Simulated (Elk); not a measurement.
# NaCrO2: spin-resolved bands and density of states

How do the spin channels of NaCrO2 fill?

Calculated with Elk 11.2.3 (patched build); Wu-Cohen GGA; all-electron APW+lo, Dirac cores, scalar-relativistic bands.

### Step 1. The starting structure

The structure is trigonal, space group R-3m (No. 166). The conventional cell has a = 2.991 Å, b = 2.991 Å, c = 15.762 Å, α = 90.00°, β = 90.00°, γ = 120.00°. Nearest to Na lie 6 O at 2.34 Å. Nearest to Cr lie 6 O at 2.02 Å. Nearest to O lie 3 Cr at 2.02 Å and 3 Na at 2.34 Å. Farther neighbours and most contacts between anions are not listed.

The cell comes from a database of computed structures and need not be the stable phase.

### Step 2. The magnetic state

Bands and densities of states are read from a converged potential, so the magnetic state comes first.

This is the lowest of the starts that converged (ferro +).

Moments are seeded by fields in the spheres (the last three columns under atoms), set against the wanted direction and reduced each loop.

elk.in reads:

```
tasks
  0
  33
  73

xctype
  100 118 130

rgkmax
  7.0

nempty
  8

swidth
  0.005

reducebf
  0.6

epsengy
  1e-05

maxscl
  100

lmaxi
  3

spinpol
  .true.

sppath
  './'

avec
  2.82590058829 1.63153446523 9.92882967680
  -2.82590058829 1.63153446523 9.92882967680
  0.00000000000 -3.26306893064 9.92882967680

atoms
  3
  'Na.in'
  1
  0.5000000000 0.5000000000 0.5000000000   0.000000 0.000000 0.000000
  'Cr.in'
  1
  0.0000000000 0.0000000000 0.0000000000   0.000000 0.000000 -0.300000
  'O.in'
  2
  0.2671962800 0.2671962800 0.2671962800   0.000000 0.000000 0.000000
  0.7328037200 0.7328037200 0.7328037200   0.000000 0.000000 0.000000

ngridk
  8 8 8

plot3d
  0 0 0
  1 0 0
  0 1 0
  0 0 1
  28 28 28
```

Launch:

```sh
> OMP_NUM_THREADS=4 elk
```

Numbers of over 12 decimals in the logs are rounded to 6 here.

What it wrote:

```text
Warning(init1): few empty states an atom for a second variation :    8.000000000
 they are its basis, with spin, DFT+U, afieldc (12 by default), in Hartree-Fock and RDMFT; 30 and more for pressures

--- INFO.OUT ---
┌─────────────────────────┐
│ Elk code version 11.2.3 │
└─────────────────────────┘

All units are atomic (Hartree, Bohr, etc.)

┌─────────────────────────────────────────────────┐
│ Ground-state run starting from atomic densities │
└─────────────────────────────────────────────────┘

Lattice vectors :
   2.825900588       1.631534465       9.928829677
  -2.825900588       1.631534465       9.928829677
   0.000000000      -3.263068931       9.928829677

Species : 1 (Na)
 parameters loaded from : Na.in
 name : sodium
 nuclear charge    :   -11.00000000
 electronic charge :    11.00000000
 atomic mass :    41907.78703
 muffin-tin radius :    2.200000000
 number of radial points in muffin-tin :    793
 inner part over the whole radius :   0.9883648912E-02
 number on inner part of muffin-tin    :    551
 approximate nuclear radius :   0.5574345702E-04
 number of mesh points to nuclear radius :    238
 atomic positions (lattice), magnetic fields (Cartesian) :
  1 :   0.00000000  0.00000000  0.00000000    0.00000000  0.00000000  0.00000000

Species : 2 (Cr)
 parameters loaded from : Cr.in
 name : chromium
 nuclear charge    :   -24.00000000
 electronic charge :    24.00000000
 atomic mass :    94783.09202
 muffin-tin radius :    2.149499754
 number of radial points in muffin-tin :    993
 inner part over the whole radius :   0.9872269194E-02
 number on inner part of muffin-tin    :    697
 approximate nuclear radius :   0.6987106690E-04
 number of mesh points to nuclear radius :    331
 atomic positions (lattice), magnetic fields (Cartesian) :
  1 :   0.50000000  0.50000000  0.50000000    0.00000000  0.00000000 -0.30000000

Species : 3 (O)
 parameters loaded from : O.in
 name : oxygen
 nuclear charge    :   -8.000000000
 electronic charge :    8.000000000
 atomic mass :    29165.12205
 muffin-tin radius :    1.612124816
 number of radial points in muffin-tin :    593
 inner part over the whole radius :   0.9810080820E-02
 number on inner part of muffin-tin    :    406
 approximate nuclear radius :   0.5115538663E-04
 number of mesh points to nuclear radius :    174
 atomic positions (lattice), magnetic fields (Cartesian) :
  1 :  -0.23280372 -0.23280372 -0.23280372    0.00000000  0.00000000  0.00000000
  2 :   0.23280372  0.23280372  0.23280372    0.00000000  0.00000000  0.00000000

Total number of atoms per unit cell :    4
Total muffin-tin volume :    121.3035588
 ratio of muffin-tin to unit cell volume :   0.4416427435

Spin treatment :
 spin-polarised
 global magnetic field (Cartesian) :    0.000000000       0.000000000       0.000000000
 collinear magnetisation in z-direction

Number of Bravais lattice symmetries :   12
Number of crystal symmetries         :   12
Crystal has inversion symmetry
Real symmetric eigensolver will be used

k-point grid :      8     8     8
k-point offset :    0.000000000       0.000000000       0.000000000
k-point set is reduced with full crystal symmetry group
Total number of k-points :       65

Muffin-tin radius times maximum |G+k| :    7.000000000
 using average radius
Maximum |G+k| for APW functions       :    3.696979999
Maximum (1/2)|G+k|²                   :    6.833830558
Maximum |G| for potential and density :    12.00000000
Constant for pseudocharge density :    7
 order of it for each species :   14  14  14
 order of it for pair densities of each species (exact exchange by exxq0 0: 14) :   13  13   5
Radial integration step length :    1

G-vector grid sizes :     40    40    40
Number of G-vectors :     8041

Maximum angular momentum used for
 APW functions            :    8
 outer part of muffin-tin :    6
 inner part of muffin-tin :    3

Number of empty states         :     32
Total number of valence states :    100
Total number of core states    :     16

Third-order local-orbitals added for an l without core states : T
Total number of local-orbitals :     50

Using Libxc version 7.0.0
Exchange-correlation functional :    100   118   130
 gga_x_wc; gga_c_pbe
 gradient requirement :    2
 generalised gradient approximation (GGA)

Smearing type :    3
 Fermi-Dirac
Smearing width :   0.5000000000E-02
Effective electronic temperature (K) :    1578.875124

Mixing type :    3
 Broyden mixing, J. Phys. A: Math. Gen. 17, L317 (1984)

Kohn-Sham potential initialised from atomic data

┌──────────────────────────────┐
│ Self-consistent loop started │
└──────────────────────────────┘

┌─────────────────┐
│ Loop number : 1 │
└─────────────────┘

Energies :
 Fermi                       :     0.241080
 sum of occupied eigenvalues :     -773.80014990695
 electron kinetic            :      1371.7710250488
 core electron kinetic       :      1191.3295686465
 Coulomb                     :     -2655.2092927816
 Coulomb potential           :     -2048.5511543256
 nuclear-nuclear             :     -240.05194646510
 electron-nuclear            :     -2790.0603208304
 Hartree                     :      374.90297451397
 Madelung                    :     -1630.9337156188
 xc potential                :     -96.934922007250
 xc effective B-field        :    -0.91299617034130E-01
 external B-field            :      0.000000
 exchange                    :     -77.502961195758
 correlation                 :     -2.011368
 electron entropic           :    -0.57615614967674E-02
 total energy                :     -1362.9583586111
 (external B-field energy excluded from total)

Density of states at Fermi energy :    73.47174070
 (states/Hartree/unit cell)

Estimated indirect band gap :   0.1433295127E-03
 from k-point 57 to k-point 37
Estimated direct band gap   :   0.8304926350E-03
 at k-point 10

Charges :
 core                        :    16.00000000
 valence                     :    35.00000000
 interstitial                :    4.122092824
 muffin-tins (core leakage)
  species : 1 (Na)
   atom 1                    :    10.10545870     ( -0.9715865845E-07)
  species : 2 (Cr)
   atom 1                    :    21.08785362     ( -0.2167487168E-06)
  species : 3 (O)
   atom 1                    :    7.842297425     ( -0.1770687095E-06)
   atom 2                    :    7.842297425     ( -0.1770687095E-06)
 total in muffin-tins        :    46.87790718
 total calculated charge     :    50.99711472
 total charge                :    51.00000000
 error                       :   0.2885278824E-02

Moments :
 interstitial                :   0.2946663521
 muffin-tins
  species : 1 (Na)
   atom 1                    :   0.5376805437E-02
  species : 2 (Cr)
   atom 1                    :    1.883339485
  species : 3 (O)
   atom 1                    :   0.3388623455E-01
   atom 2                    :   0.3388623455E-01
 total in muffin-tins        :    1.956488760
 total moment                :    2.251155112

[... earlier loops left out ...]

┌──────────────────┐
│ Loop number : 20 │
└──────────────────┘

Energies :
 Fermi                       :     0.251740
 sum of occupied eigenvalues :     -770.43709355324
 electron kinetic            :      1375.0229012059
 core electron kinetic       :      1190.9824759743
 Coulomb                     :     -2658.6038515925
 Coulomb potential           :     -2041.7967470368
 nuclear-nuclear             :     -240.05194646510
 electron-nuclear            :     -2803.6285249212
 Hartree                     :      385.07661979385
 Madelung                    :     -1637.7054780741
 xc potential                :     -103.48931650942
 xc effective B-field        :    -0.173931
 external B-field            :      0.000000
 exchange                    :     -77.585140796696
 correlation                 :     -2.023343
 electron entropic           :    -0.12183881686921E-03
 total energy                :     -1363.1895563529
 (external B-field energy excluded from total)

Density of states at Fermi energy :   0.6783535124
 (states/Hartree/unit cell)

Estimated indirect band gap :   0.4619367040E-01
 from k-point 49 to k-point 21
Estimated direct band gap   :   0.5343751571E-01
 at k-point 21

Charges :
 core                        :    16.00000000
 valence                     :    35.00000000
 interstitial                :    4.280452748
 muffin-tins (core leakage)
  species : 1 (Na)
   atom 1                    :    10.14117228     ( -0.9715865934E-07)
  species : 2 (Cr)
   atom 1                    :    22.17065866     ( -0.2167736515E-06)
  species : 3 (O)
   atom 1                    :    7.203858156     ( -0.1742456988E-06)
   atom 2                    :    7.203858156     ( -0.1742456988E-06)
 total in muffin-tins        :    46.71954725
 total calculated charge     :    50.99729810
 total charge                :    51.00000000
 error                       :   0.2701899693E-02

Moments :
 interstitial                :   0.2491772505
 muffin-tins
  species : 1 (Na)
   atom 1                    :   0.5316411048E-03
  species : 2 (Cr)
   atom 1                    :    2.708970685
  species : 3 (O)
   atom 1                    :   0.1896516166E-01
   atom 2                    :   0.1896516166E-01
 total in muffin-tins        :    2.747432650
 total moment                :    2.996609900

┌──────────────────────────────┐
│ Self-consistent loop stopped │
└──────────────────────────────┘

Wrote STATE.OUT
```

The job ended after 2.2 min (4 threads of Arm Neoverse V2, shared host; peak memory 0.38 GiB).

Spin moment in the muffin-tin sphere by atom:

```tsv
atom	spin moment in the muffin-tin sphere (μB)
Na1	0.00
Cr2	2.71
O3	0.02
O4	0.02
```

Read from the output:

```
density of states at the Fermi level : 0.02493 states/eV/cell
moment between the spheres           : 0.2492 μB
magnetization                        : 2.997 μB
final state                          : ferromagnetic
```

### Step 3. Levels along a path and on the mesh

The potential is kept. Point names follow a standard table for this cell's lattice and can differ from other conventions. The density of states is interpolated from the levels on the mesh (so its value at the Fermi level can differ from the smeared one of the ground-state run), and the bands are solved anew along a path of special points.

elk.in: that of step 2 with these lines changed.

```diff
@@ -1,5 +1,5 @@
 tasks
-  0
-  33
-  73
+  10
+  20
+  15
 
@@ -47,3 +47,3 @@
   1
-  0.0000000000 0.0000000000 0.0000000000   0.000000 0.000000 -0.300000
+  0.0000000000 0.0000000000 0.0000000000   0.000000 0.000000 -0.000300
   'O.in'
@@ -56,7 +56,14 @@
 
-plot3d
-  0 0 0
-  1 0 0
-  0 1 0
-  0 0 1
-  28 28 28
+wplot
+  300 60 1
+  -0.35000 0.25000
+
+plot1d
+  7 84
+  0.00000000 0.00000000 0.00000000
+  0.50000000 0.50000000 0.50000000
+  0.81533198 0.18466802 0.50000000
+  0.50000000 -0.18466802 0.18466802
+  0.50000000 0.00000000 0.00000000
+  0.00000000 0.00000000 0.00000000
+  0.34233401 -0.34233401 0.00000000
```

Launch:

```sh
> OMP_NUM_THREADS=4 elk
```

What it wrote:

```text
┌─────────────────────────────────┐
│ Elk code version 11.2.3 started │
└─────────────────────────────────┘

Info(readinput): the functional depends on the density's gradient
 muffin-tin radial points multiplied by    2.00000
 (not where nrmtscf is given)

┌───────────────────┐
│ Current task : 10 │
└───────────────────┘
Info(checkmt): changed muffin-tin radius of species 2 (Cr) from   2.4000 to   2.1495
Info(checkmt): changed muffin-tin radius of species 3 (O) from   1.8000 to   1.6121

Info(findsymcrys): atomic basis shift (lattice) :
  0.5000000000      0.5000000000      0.5000000000
See GEOMETRY.OUT for new atomic positions

Info(writedos):
 Total density of states written to TDOS.OUT

 Partial density of states written to PDOS_Sss_Aaaaa.OUT
 for all species and atoms

 Spin-quantisation axis :    0.000000000       0.000000000       1.000000000

 Eigenvalues of a random matrix symmetrised with the site
 symmetries in the Yₗₘ basis written to ELMIREP.OUT for all
 species and atoms. Degenerate eigenvalues correspond to
 irreducible representations of each site symmetry group

 Interstitial density of states written to IDOS.OUT

 Fermi energy is at zero in plots

 DOS units are states/Hartree/unit cell

┌───────────────────┐
│ Current task : 20 │
└───────────────────┘

Info(bandstr):
 Band structure plot written to BAND.OUT

 Fermi energy is at zero in plot

 Vertex location lines written to BANDLINES.OUT

┌───────────────────┐
│ Current task : 15 │
└───────────────────┘

Warning(init1): few empty states an atom for a second variation :    8.000000000
 they are its basis, with spin, DFT+U, afieldc (12 by default), in Hartree-Fock and RDMFT; 30 and more for pressures

Info(writelsj):
 muffin-tin L, S and J expectation values written to LSJ.OUT

┌──────────────────┐
│ Elk code stopped │
└──────────────────┘
```

It took 56 s on 4 threads; peak memory 0.41 GiB; 2.6 min of CPU time.

The electronic bands at the labelled points (eV, zero at the Fermi level; # counts the bands kept):

```tsv
point	up #8	up #9	up #10	up #11	down #7	down #8	down #9	down #10
Γ	-1.92	-0.99	1.90	1.91	1.09	1.10	1.90	2.71
0.44 of the way	-1.92	-0.93	1.92	1.92	1.09	1.10	1.89	3.24
T	-1.92	-0.90	1.94	1.94	1.09	1.10	1.85	3.27
0.47 of the way	-1.29	-0.81	1.03	1.64	1.28	1.37	2.10	2.36
H2	-0.94	-0.91	1.51	1.56	1.30	1.88	1.96	3.00
0.43 of the way	-0.92	-0.91	1.51	1.55	1.32	1.92	1.93	3.00
H0	-0.94	-0.91	1.51	1.56	1.30	1.88	1.96	3.00
0.55 of the way	-1.06	-0.91	1.56	1.60	1.13	1.96	2.00	3.06
L	-1.17	-0.94	1.53	1.90	0.74	2.06	2.09	3.05
0.47 of the way	-1.17	-0.84	1.09	1.79	0.98	1.84	2.05	2.52
Γ	-1.92	-0.99	1.90	1.91	1.09	1.10	1.90	2.71
halfway	-1.06	-0.92	1.40	1.45	1.46	1.48	2.14	2.75
S0	-0.92	-0.91	1.51	1.55	1.31	1.92	1.93	3.00
```

The density of states has structure finer than the step of the table below, so its rows give means over 0.5 eV, whole bins alone (the curve runs from -9.52 to 6.75 eV). Peaks (eV: height): up -1.69: 4.54, -1.09: 4.09, -0.87: 5.79, 1.69: 4.17; down -6.15: 3.48, -5.33: 3.11, 2.01: 6.49, 3.05: 5.24; Na1 p up -6.48: 0.0382, -5.71: 0.024, -5.33: 0.0234, 1.41: 0.0197; Na1 p down -6.59: 0.0144, -6.15: 0.0411, -4.95: 0.0314, 3.05: 0.0237; Cr2 d up -1.69: 3.52, -1.09: 3.47, -0.87: 4.37, 1.69: 2.83.

Density of states against energy, zero at the Fermi level; means over each step; 7 of 8 lines; values in states/eV/cell:

```tsv
energy (eV)	up	down	Na1 p up	Na1 p down	Cr2 d up	Cr2 d down	O3 p up
-8.5	0	0	0	0	0	0	0
-8.0	0.00396	0	3.2e-6	0	4.8e-4	0	8.4e-4
-7.5	0.545	0.00384	0.00315	4.3e-6	0.0714	2.5e-4	0.118
-7.0	1.46	0.599	0.00936	0.00372	0.217	0.0418	0.327
-6.5	1.94	1.64	0.0192	0.0131	0.246	0.132	0.477
-6.0	1.06	1.70	0.00680	0.0176	0.235	0.131	0.265
-5.5	2.34	1.46	0.0187	0.0103	0.469	0.217	0.607
-5.0	1.12	2.21	0.00665	0.0202	0.169	0.271	0.317
-4.5	1.58	1.59	0.00784	0.00889	0.149	0.112	0.489
-4.0	1.22	1.70	0.00879	0.0113	0.0698	0.0618	0.407
-3.5	0.716	1.06	0.00456	0.00695	0.0260	0.0170	0.254
-3.0	0.00295	0.0290	1.6e-5	1.9e-4	1.6e-5	1.3e-4	0.00113
-2.5	0	0	0	0	0	0	0
-2.0	0.768	0	3.8e-4	0	0.584	0	0.0378
-1.5	1.68	0	7.9e-4	0	1.29	0	0.0902
-1.0	3.52	0	0.00326	0	2.79	0	0.217
-0.5	0.0332	0	3.9e-5	0	0.0234	0	0.00320
0.0	0	0	0	0	0	0	0
0.5	0	0.0929	0	4.3e-5	0	0.0660	0
1.0	0.409	1.81	0.00256	0.00135	0.278	1.37	0.0242
1.5	2.87	0.914	0.0158	7.8e-4	1.98	0.746	0.264
2.0	0.724	3.18	0.00201	0.00375	0.478	2.66	0.0926
2.5	0.00175	0.704	2.9e-6	0.00469	1.1e-5	0.478	4.7e-5
3.0	0.0289	3.15	2.9e-4	0.0149	4.6e-4	2.34	0.00137
3.5	0.0612	0.184	0.00106	8.4e-4	0.00156	0.114	0.00407
4.0	0.102	0.0751	0.00250	0.00153	0.00334	0.00867	0.00856
4.5	0.160	0.121	0.00508	0.00329	0.00620	0.0111	0.0160
5.0	0.226	0.188	0.0104	0.00678	0.00975	0.0174	0.0233
5.5	0.333	0.262	0.0230	0.0139	0.0128	0.0229	0.0302
6.0	0.475	0.398	0.0444	0.0331	0.0138	0.0266	0.0357
```

### Step 4. Results

```yaml
state: ferromagnetic
largest_moment: 2.71 μB
```

**Reading.** Right at the Fermi level (the table gives means over its steps) the density of states is 0 states/eV a cell for spin up and 0 for spin down: a gap in both channels. Within the window shown, the centres of the Cr2 d states of the two spins lie 2.5 eV apart, a rough measure of the splitting of the spins. The state is the lowest of the starts that converged. These are Kohn–Sham levels without spin–orbit coupling. With a GGA and lmaxo under 10 this build's totals carry angular errors that reach some ten meV an atom in oxides, so smaller differences are in doubt.

[Logs and program files are shortened in this print: banners, set-up blocks, solver, clock and traceback lines can be left out without a mark of their own.]

[Logs are printed without paths, hosts, clocks, repeated set-up lines and the standing remarks that a program may print on its own settings, such as how far it seeks lower states.]

[Hosts, paths, dates, database ids (printed as entryN), source tags and the programs' standing remarks are cut or masked in the printed files.]

[Where a cell is said to come from a database of computed structures, the database is the Materials Project.]
